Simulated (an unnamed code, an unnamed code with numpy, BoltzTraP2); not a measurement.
# Carriers in NaNiO2, part 4 of 4

Wanted: the gap, valleys, effective masses and constant-relaxation-time transport of NaNiO2.

unnamed code; DFT PBEsol+U, scalar-relativistic, plane waves, PAW.

So far, gap on the ground-state mesh (eV): step 3 (rough relaxation) 0.122; step 4 (relaxing the structure) 0.125; step 5 (tighter thresholds) 0.126; step 9 (curvature at the band edges) 0.126.

## 10. Transport from the interpolated bands

Boltzmann transport with one relaxation time: doping only moves the chemical potential, and τ drops out of the Seebeck and Hall coefficients.

This step: DFT PBEsol+U, scalar-relativistic, plane waves, PAW (unnamed code with numpy post-processing).

Numbers from this step:

- hole density-of-states mass at 300 K: 1.66 m_e, all valleys
- electron density-of-states mass at 300 K: 0.984 m_e, all valleys; rough where light
- gap used: 0.1263 eV

Rigid bands, constant relaxation time; rows that the mesh does not resolve are left out. Transport, by row, the first 40 of 48 rows:

```tsv
T (K)	doping (cm^-3, + holes)	mu - E_VBM (eV)	S x (uV/K)	S y (uV/K)	S z (uV/K)	sigma/tau x (1/(Ω m s))	sigma/tau y (1/(Ω m s))	sigma/tau z (1/(Ω m s))	kappa_e/tau x (W/(m K s))	kappa_e/tau y (W/(m K s))	kappa_e/tau z (W/(m K s))	S² sigma/tau x (W/(m K² s))	S² sigma/tau y (W/(m K² s))	S² sigma/tau z (W/(m K² s))	R_H, B along z (cm³/C)	Lorenz number (1e-8 V²/K²)	conductivity mass (m_e)	minority/majority carriers	mean S with tau ~ 1/DOS (uV/K)
300	-1.00e21	0.3157	-33.1	-95.1	-78.2	1.12e19	3.14e19	1.14e19	6.67e13	2.21e14	7.21e13	1.23e10	2.84e11	6.94e10	-0.00635	2.22	1.57	2.70e-7	-10
300	-3.00e20	0.2423	-80.1	-138.1	-126.3	5.89e18	9.97e18	3.96e18	3.62e13	7.98e13	2.93e13	3.78e10	1.90e11	6.31e10	-0.021	2.44	1.28	1.50e-5	-13
300	-1.00e20	0.1877	-126.9	-174.7	-164.6	2.67e18	3.44e18	1.43e18	1.68e13	3.01e13	1.16e13	4.29e10	1.05e11	3.87e10	-0.0634	2.59	1.12	3.80e-4	-60
300	-3.00e19	0.1408	-193	-239.4	-230.3	9.48e17	1.08e18	4.59e17	8.10e12	9.57e12	3.70e12	3.53e10	6.16e10	2.43e10	-0.207	2.87	1.03	0.0076	-138
300	-1.00e19	0.1086	-195.2	-301.1	-299.6	3.90e17	3.96e17	1.70e17	1.01e13	4.95e12	1.60e12	1.49e10	3.59e10	1.52e10	-0.505	5.81	-	0.074	-201.8
300	-3.00e18	0.0862	-32.4	-303.1	-333.9	2.53e17	1.94e17	8.03e16	1.43e13	5.27e12	1.30e12	2.66e8	1.78e10	8.95e9	-0.649	13.2	-	0.39	-204.1
300	-1.00e18	0.0779	71.9	-270.9	-330	2.45e17	1.54e17	6.15e16	1.48e13	5.95e12	1.38e12	1.27e9	1.13e10	6.69e9	-0.535	16	-	0.72	-174.4
300	-1.00e17	0.0739	121.1	-245.6	-322	2.50e17	1.40e17	5.46e16	1.46e13	6.31e12	1.44e12	3.66e9	8.43e9	5.66e9	-0.44	16.8	-	0.97	-151.9
300	1.00e17	0.0731	131.6	-239	-319.5	2.51e17	1.37e17	5.33e16	1.45e13	6.39e12	1.46e12	4.36e9	7.83e9	5.44e9	-0.416	16.9	-	0.97	-146
300	1.00e18	0.0692	176.3	-205.1	-305.3	2.62e17	1.27e17	4.78e16	1.41e13	6.74e12	1.54e12	8.15e9	5.34e9	4.46e9	-0.298	17.1	-	0.72	-116.6
300	3.00e18	0.061	251.5	-111.8	-254.9	3.03e17	1.14e17	3.94e16	1.26e13	7.28e12	1.72e12	1.92e10	1.42e9	2.56e9	-0.0304	15.8	-	0.39	-39.1
300	1.00e19	0.0396	318.8	150.9	-19.7	5.57e17	1.29e17	3.36e16	9.01e12	6.42e12	1.84e12	5.66e10	2.94e9	13100000	0.326	8	-	0.078	154.3
300	3.00e19	0.0101	271.7	246.8	163.1	1.48e18	2.83e17	5.84e16	1.04e13	4.04e12	1.08e12	1.09e11	1.73e10	1.55e9	0.192	2.83	1.4	0.009	203.7
300	1.00e20	-0.0309	182.9	183.8	122.9	4.84e18	9.00e17	1.54e17	2.81e13	5.96e12	8.56e11	1.62e11	3.04e10	2.33e9	0.0619	1.97	1.43	5.60e-4	142.5
300	3.00e20	-0.0862	106.1	111	52.7	1.43e19	2.70e18	3.05e17	8.60e13	1.72e13	1.95e12	1.61e11	3.32e10	8.45e8	0.0207	2.03	1.47	2.20e-5	89.1
300	1.00e21	-0.2091	46.5	63	126.1	4.51e19	9.55e18	7.18e17	3.27e14	7.68e13	8.81e12	9.75e10	3.80e10	1.14e10	0.00592	2.48	1.53	5.70e-8	2.2
600	-1.00e21	0.2845	-70.4	-164.2	-126.6	8.77e18	2.88e19	9.29e18	8.68e13	3.59e14	8.50e13	4.34e10	7.76e11	1.49e11	-0.00674	1.89	1.81	6.60e-4	-31.2
600	-3.00e20	0.1959	-115.1	-234.2	-203.3	4.22e18	9.32e18	3.30e18	8.28e13	1.43e14	3.66e13	5.59e10	5.11e11	1.37e11	-0.0209	2.59	1.52	0.012	-70.3
600	-1.00e20	0.1331	-50.2	-282	-265.4	2.36e18	3.63e18	1.31e18	1.30e14	9.13e13	1.97e13	5.96e9	2.88e11	9.24e10	-0.0405	5.5	-	0.11	-96
600	-3.00e19	0.0927	98.1	-270.1	-294.7	2.16e18	2.00e18	6.91e17	1.48e14	9.99e13	1.72e13	2.08e10	1.46e11	6.00e10	-0.0316	9.13	-	0.46	-60.4
600	-1.00e19	0.0786	149.9	-242.8	-295.8	2.30e18	1.68e18	5.56e17	1.43e14	1.08e14	1.78e13	5.18e10	9.89e10	4.86e10	-0.0192	9.9	-	0.77	-29.4
600	-3.00e18	0.0736	165.8	-228.7	-294.2	2.39e18	1.59e18	5.15e17	1.40e14	1.12e14	1.82e13	6.57e10	8.30e10	4.46e10	-0.0139	10	-	0.92	-16.3
600	-1.00e18	0.0721	170.1	-224.3	-293.5	2.42e18	1.56e18	5.04e17	1.39e14	1.13e14	1.83e13	7.00e10	7.86e10	4.34e10	-0.0123	10	-	0.97	-12.3
600	-1.00e17	0.0715	171.9	-222.2	-293.1	2.43e18	1.55e18	4.99e17	1.39e14	1.13e14	1.84e13	7.19e10	7.67e10	4.29e10	-0.0116	10.1	-	1	-10.5
600	1.00e17	0.0713	172.3	-221.8	-293	2.44e18	1.55e18	4.98e17	1.39e14	1.13e14	1.84e13	7.23e10	7.63e10	4.28e10	-0.0114	10.1	-	1	-10.1
600	1.00e18	0.0707	174.2	-219.6	-292.6	2.45e18	1.54e18	4.94e17	1.38e14	1.14e14	1.85e13	7.43e10	7.43e10	4.23e10	-0.0107	10.1	-	0.97	-8.3
600	3.00e18	0.0692	178.1	-214.8	-291.7	2.48e18	1.52e18	4.83e17	1.37e14	1.14e14	1.86e13	7.87e10	7.01e10	4.11e10	-0.00912	10.1	-	0.92	-4.3
600	1.00e19	0.0641	190.8	-196.4	-287.3	2.60e18	1.45e18	4.50e17	1.34e14	1.17e14	1.92e13	9.46e10	5.60e10	3.71e10	-0.00347	10	-	0.77	10.2
600	3.00e19	0.0499	216.1	-134	-265.9	3.04e18	1.32e18	3.73e17	1.23e14	1.24e14	2.09e13	1.42e11	2.37e10	2.64e10	0.0116	9.43	-	0.46	50.9
600	1.00e20	0.008	225.9	67.1	-119	5.38e18	1.39e18	2.69e17	1.08e14	1.13e14	2.49e13	2.75e11	6.27e9	3.81e9	0.0323	5.81	-	0.1	130.4
600	3.00e20	-0.0628	170	166.3	125.1	1.38e19	2.89e18	3.46e17	1.75e14	7.60e13	2.11e13	3.99e11	8.00e10	5.42e9	0.0188	2.66	1.5	0.0099	121
600	1.00e21	-0.1848	98.3	126.1	217	4.13e19	9.53e18	1.17e18	5.43e14	1.45e14	2.87e13	3.99e11	1.51e11	5.52e10	0.0057	2.3	1.63	2.80e-4	35.2
900	-1.00e21	0.2397	-49.7	-203.6	-154.3	7.17e18	2.62e19	7.34e18	2.44e14	4.48e14	7.84e13	1.77e10	1.09e12	1.75e11	-0.00642	2.1	2.11	0.014	-54.6
900	-3.00e20	0.1402	63.7	-254.4	-220.9	5.14e18	9.93e18	2.94e18	3.92e14	3.47e14	6.16e13	2.08e10	6.42e11	1.44e11	-0.00932	4.94	-	0.15	-45.7
900	-1.00e20	0.0895	158.5	-238.2	-234.1	5.74e18	6.17e18	1.78e18	3.91e14	4.11e14	7.41e13	1.44e11	3.50e11	9.73e10	-0.0042	7.12	-	0.49	0.2
900	-3.00e19	0.0684	185.2	-210.4	-226.4	6.47e18	5.24e18	1.46e18	3.73e14	4.52e14	8.40e13	2.22e11	2.32e11	7.46e10	-5.39e-4	7.67	-	0.8	26.9
900	-1.00e19	0.0622	191.1	-199.3	-221.8	6.74e18	5.02e18	1.38e18	3.66e14	4.63e14	8.73e13	2.46e11	1.99e11	6.78e10	6.01e-4	7.75	-	0.93	35
900	-3.00e18	0.06	192.9	-195	-220	6.84e18	4.95e18	1.35e18	3.64e14	4.67e14	8.85e13	2.55e11	1.88e11	6.54e10	0.001	7.78	-	0.98	37.8
900	-1.00e18	0.0593	193.4	-193.7	-219.4	6.88e18	4.93e18	1.34e18	3.64e14	4.68e14	8.89e13	2.57e11	1.85e11	6.47e10	0.00112	7.78	-	0.99	38.6
900	-1.00e17	0.059	193.6	-193.2	-219.1	6.89e18	4.92e18	1.34e18	3.63e14	4.69e14	8.90e13	2.58e11	1.84e11	6.44e10	0.00117	7.78	-	1	38.9
```

Mean of the diagonal. Table of Seebeck coefficient by p-type doping:

```tsv
p-type doping (cm^-3)	300 K (μV/K)	600 K (μV/K)	900 K (μV/K)
1.0e17	-142	-114	-72.8
1.0e18	-111	-113	-72.5
3.0e18	-38.4	-109	-71.7
1.0e19	150	-97.7	-68.9
3.0e19	227	-61.3	-60.5
1.0e20	163	58	-26.5
3.0e20	89.9	154	78.2
1.0e21	78.6	147	173
```

The density of states has structure finer than the step of the table below, so its rows give means over 0.1 eV, whole bins alone (the curve runs from -1.5 to 1.62 eV). Peaks (eV: height): -1.42: 3.42, -1.08: 2.54, -0.72: 2.69, 0.58: 2.18, 1.22: 1.21.

Table of density of states by energy, zero at the valence-band maximum; means over each step:

energy (eV), density of states (states/eV/cell) and a bar:
```
     -1.4       2.64 ##############################
     -1.3       1.95 ######################
     -1.2       1.56 ##################
     -1.1       2.13 ########################
     -1.0       1.77 ####################
     -0.9       1.39 ################
     -0.8       1.64 ###################
     -0.7       2.22 #########################
     -0.6       1.76 ####################
     -0.5       1.41 ################
     -0.4       1.11 #############
     -0.3       0.69 ########
     -0.2       0.25 ###
     -0.1       0.20 ##
      0.0       0.04 
      0.1       0.01 
      0.2       0.09 #
      0.3       0.47 #####
      0.4       1.09 ############
      0.5       1.89 #####################
      0.6       1.96 ######################
      0.7       1.44 ################
      0.8       0.58 #######
      0.9       0.41 #####
      1.0       0.44 #####
      1.1       0.54 ######
      1.2       0.89 ##########
      1.3       0.19 ##
      1.4       0.00
```

The hot, lightly doped rows show conduction by both carriers. Its onset is set by the gap, which a semilocal level does not get right.

Settings: bands on 14×14×6 points, 1768 star functions (5 a point), sums on 72×72×33; no shift of the gap.

## 11. BoltzTraP2

A public code on the same bands checks the own sums.

This step: DFT PBEsol+U, scalar-relativistic, plane waves, PAW; rigid bands, constant relaxation time (BoltzTraP2 26.3.1).

Run with:

```bash
> btp2 -vv -n 2 interpolate -m 10 -e -0.1 -E 0.1 boltztrap.boltztrap
> btp2 -vv -n 2 integrate interpolation.bt2 300:801:250
```

Numbers of over 12 decimals in the logs are rounded to 6 here.

The log of the run:

```text
[... loader messages cut ...]
INFO    │ successfully loaded a VASP calculation
INFO    │ Fermi energy: 0.333494
INFO    │ Number of independent second-order linear response tensors: 4
INFO    │ Nvalence (before BANDANA) = 39.0
INFO    │ BANDANA output
INFO    │ 15 0.162581 0.239216 True
INFO    │ 16 0.193898 0.282974 True
INFO    │ 17 0.214812 0.286178 True
INFO    │ 18 0.239515 0.296528 True
INFO    │ 19 0.284463 0.331179 True
INFO    │ 20 0.335828 0.379837 True
INFO    │ 44 0.188858 0.237479 True
INFO    │ 45 0.207012 0.260345 True
INFO    │ 46 0.221427 0.276734 True
INFO    │ 47 0.243088 0.279784 True
INFO    │ 48 0.252917 0.303037 True
INFO    │ 49 0.400193 0.436293 True
INFO    │ 50 0.426050 0.439269 True
INFO    │ Nvalence (after BANDANA chops off low and high lying bands) = 10.0
INFO    │ there are 324 irreducible k points in the input
INFO    │ 3240 irreducible k points have been requested
INFO    │ 4 unique rotations
INFO    │ 12960 total k points in the sphere
INFO    │ 3313 irreducible k points have been generated
INFO    │ the interpolation took 0.17 s
INFO    │ about to save the results to <dir>
INFO    │ saving the results took 0.0823 s
INFO    │ successfully l
```

The job ended after 2.8 s (2 threads of AMD EPYC 9R45, shared host; peak memory 1.3 GiB).

Resolved: 1.6 or more steps of the interpolation mesh to the thermal or Fermi wavevector, and some 400 points in the thermal shell; interpolated between the rows of .condtens and .halltens to the stated doping. Transport, by row:

```tsv
T (K)	doping (cm^-3, + holes)	mu - E_VBM (eV)	S x (uV/K)	S y (uV/K)	S z (uV/K)	sigma/tau x (1/(Ω m s))	sigma/tau y (1/(Ω m s))	sigma/tau z (1/(Ω m s))	kappa_e/tau x (W/(m K s))	kappa_e/tau y (W/(m K s))	kappa_e/tau z (W/(m K s))	R_H xyz, B along z (cm³/C)	resolved by the mesh
300	-1.00e21	0.3157	-33.6	-93	-78.8	1.11e19	3.11e19	1.13e19	6.67e13	2.27e14	7.20e13	-0.00644	no
300	-3.00e20	0.2421	-78.7	-140.3	-125.2	5.87e18	9.88e18	3.94e18	3.62e13	7.89e13	2.94e13	-0.0212	no
300	-1.00e20	0.1877	-127	-169.4	-164.4	2.69e18	3.49e18	1.44e18	1.63e13	3.09e13	1.15e13	-0.0623	no
300	-3.00e19	0.1414	-197.1	-236.1	-232.2	9.41e17	1.12e18	4.62e17	8.03e12	9.71e12	3.67e12	-0.197	no
300	-1.00e19	0.1093	-197.9	-298.1	-301.1	3.86e17	4.17e17	1.71e17	1.01e13	5.02e12	1.61e12	-0.476	no
300	-1.00e18	0.0784	70.3	-267.3	-328.1	2.48e17	1.62e17	6.20e16	1.45e13	5.89e12	1.37e12	-0.472	no
300	1.00e18	0.0697	177.1	-212.3	-309.1	2.60e17	1.31e17	4.79e16	1.40e13	6.71e12	1.52e12	-0.269	no
300	1.00e19	0.0397	315.9	136.4	-25.5	5.63e17	1.32e17	3.38e16	9.11e12	6.47e12	1.80e12	0.311	no
300	3.00e19	0.0102	271.3	241.5	159.7	1.49e18	2.83e17	5.79e16	1.06e13	4.20e12	1.08e12	0.191	no
300	1.00e20	-0.031	183.8	184	123.9	4.87e18	8.92e17	1.54e17	2.81e13	6.05e12	8.53e11	0.0624	no
300	3.00e20	-0.0861	104.9	111.7	52	1.44e19	2.68e18	3.05e17	8.65e13	1.72e13	1.95e12	0.0208	no
300	1.00e21	-0.209	46.7	62.7	124.6	4.54e19	9.67e18	7.23e17	3.22e14	7.59e13	8.81e12	0.00591	no
550	-1.00e21	0.2909	-65.5	-154.7	-120.3	9.13e18	2.92e19	9.64e18	8.25e13	3.45e14	8.60e13	-0.00675	yes
550	-3.00e20	0.205	-119.1	-221.7	-193.6	4.41e18	9.41e18	3.41e18	6.20e13	1.32e14	3.65e13	-0.0214	no
550	-1.00e20	0.1429	-98.2	-275.1	-257.9	2.21e18	3.51e18	1.30e18	8.87e13	7.15e13	1.75e13	-0.0485	yes
550	-3.00e19	0.0991	53.9	-279.2	-298.1	1.71e18	1.71e18	6.13e17	1.16e14	6.96e13	1.29e13	-0.0486	no
550	-1.00e19	0.0818	132.1	-251.2	-303.3	1.79e18	1.33e18	4.56e17	1.14e14	7.66e13	1.30e13	-0.0308	no
550	-1.00e18	0.0739	161.7	-226.2	-299.9	1.90e18	1.21e18	4.00e17	1.10e14	8.05e13	1.34e13	-0.0188	no
550	1.00e18	0.0721	168.3	-220.7	-299.1	1.93e18	1.19e18	3.89e17	1.09e14	8.13e13	1.35e13	-0.0161	no
550	1.00e19	0.0618	198.1	-178.1	-287.6	2.14e18	1.08e18	3.33e17	1.02e14	8.57e13	1.43e13	-1.16e-4	no
550	3.00e19	0.0466	226.3	-99.7	-255.6	2.59e18	9.90e17	2.72e17	9.27e13	8.95e13	1.57e13	0.0195	no
550	1.00e20	0.0018	226.1	115.5	-63.4	5.16e18	1.20e18	2.10e17	8.37e13	7.34e13	1.73e13	0.0405	yes
550	3.00e20	-0.0681	160.8	165.9	128.6	1.40e19	2.82e18	3.19e17	1.57e14	5.47e13	1.38e13	0.0196	no
550	1.00e21	-0.1896	89.9	116.8	205.3	4.20e19	9.58e18	1.09e18	5.17e14	1.34e14	2.45e13	0.00581	yes
800	-1.00e21	0.2556	-69.9	-193.9	-147.4	7.47e18	2.69e19	7.91e18	1.57e14	4.11e14	7.86e13	-0.00681	yes
800	-3.00e20	0.158	-8.8	-257.4	-223.5	4.37e18	9.43e18	2.98e18	2.72e14	2.42e14	4.52e13	-0.0137	yes
800	-1.00e20	0.1017	120.3	-257.9	-254.9	4.24e18	5.06e18	1.56e18	3.07e14	2.67e14	4.56e13	-0.00912	yes
800	-3.00e19	0.077	169.6	-229.3	-254.7	4.75e18	4.00e18	1.18e18	2.93e14	2.99e14	5.12e13	-0.00244	no
800	-1.00e19	0.0674	184.2	-211.4	-250.4	5.06e18	3.70e18	1.06e18	2.84e14	3.13e14	5.42e13	-3.82e-4	no
800	-1.00e18	0.0638	188.4	-203.1	-247.6	5.20e18	3.61e18	1.03e18	2.81e14	3.17e14	5.54e13	6.54e-4	no
800	1.00e18	0.063	189.3	-201.3	-247	5.23e18	3.59e18	1.02e18	2.80e14	3.18e14	5.57e13	8.84e-4	no
800	1.00e19	0.0595	193.5	-193	-244.2	5.38e18	3.50e18	9.82e17	2.77e14	3.23e14	5.70e13	0.00192	no
800	3.00e19	0.0499	202	-166.9	-233.2	5.82e18	3.30e18	8.95e17	2.69e14	3.34e14	6.06e13	0.00423	no
800	1.00e20	0.0238	212.4	-82	-183.2	7.41e18	3.02e18	7.23e17	2.51e14	3.50e14	7.07e13	0.0105	yes
800	3.00e20	-0.0395	192	101.7	34.9	1.40e19	3.63e18	6.19e17	2.77e14	2.87e14	8.07e13	0.0135	yes
800	1.00e21	-0.1626	126.7	148.8	238.3	3.84e19	9.41e18	1.53e18	6.21e14	2.17e14	5.94e13	0.00561	yes
```

## 12. Transport again, with the gap or the interpolation changed

Another number of star functions tests whether the interpolation has settled.

This step: DFT PBEsol+U, scalar-relativistic, plane waves, PAW (unnamed code with numpy post-processing).

This step gave:

* hole density-of-states mass at 300 K: 1.65 m_e, all valleys
* electron density-of-states mass at 300 K: 1.01 m_e, all valleys; rough where light

Mean of the diagonal. Seebeck coefficient against n-type doping:

```tsv
n-type doping (cm^-3)	600 K (μV/K)	900 K (μV/K)
1.0e17	-114	-72.8
1.0e18	-116	-73.2
3.0e18	-119	-74
1.0e19	-130	-76.7
3.0e19	-156	-83.9
1.0e20	-200	-105
3.0e20	-184	-138
1.0e21	-120	-136
```

Mean of the diagonal. Seebeck coefficient against p-type doping:

```tsv
p-type doping (cm^-3)	300 K (μV/K)	600 K (μV/K)	900 K (μV/K)
1.0e17	-	-114	-72.8
1.0e18	-	-113	-72.4
3.0e18	-	-109	-71.6
1.0e19	-	-97.4	-68.8
3.0e19	228	-60.3	-60.3
1.0e20	-	59.9	-26.1
3.0e20	-	153	78.6
1.0e21	-	148	173
```

The hot, lightly doped rows show conduction by both carriers. Its onset is set by the gap, which a semilocal level does not get right.

Settings: bands on 14×14×6 points, 366 star functions (1 a point), sums on 42×42×20; no shift of the gap.

For p-type 1e18 cm⁻³ at 900 K the Seebeck coefficient goes from -72 to -72 µV/K.

## 13. Outcome

* gap: 0.126 eV, indirect
* valence-band maximum: A
* conduction-band minimum: k = (0.14, -0.14, -0.5)
* electron masses (mₑ): 0.546, 0.727, 1.6
* electron valleys: 2
* hole masses (mₑ): 0.546, 3.19, 8.87
* Seebeck coefficient at 300 K, n-type 1e19 cm⁻³ (x, y, z): -195, -301, -300 µV/K
* Seebeck coefficient at 300 K, p-type 1e19 cm⁻³ (x, y, z): 319, 151, -20 µV/K

In words: NaNiO2 has an indirect gap of 0.13 eV at this level, from A to k = (0.14, -0.14, -0.5), with conductivity masses of 0.78 mₑ (from the curvature) for electrons and 1.3 mₑ for holes. The conduction valley is anisotropic: its heaviest mass is 2.9 times its lightest. A second conduction valley lies only 0.107 eV higher and fills at high doping or temperature. At 1e20 cm⁻³ and 300 K the power factor over τ is about equal for electrons and holes. At low doping and high temperature, carriers excited across this gap cut the Seebeck coefficient and raise the Lorenz number. Semilocal functionals usually give gaps that are too small, and light masses that are too light along with them. The magnetic state is the one reached from the typed moments and may not be the lowest. The cell carries a net moment that comes from the starting order; the ground state may order otherwise, with other bands. Heavy hole masses rest on level differences of a few meV, which the changing plane-wave count disturbs at this cutoff; they can be off by a quarter. With a net moment the two band edges can belong to opposite spins, so this gap need not be an optical one.

[Launcher and loader lines and one remark on files are left out of these logs.]

[Logs are printed without paths, hosts, clocks, repeated set-up lines and the standing remarks that a program may print on its own settings, such as how far it seeks lower states.]

[Hosts, paths, dates, database ids (printed as entryN), source tags and the programs' standing remarks are cut or masked in the printed files.]
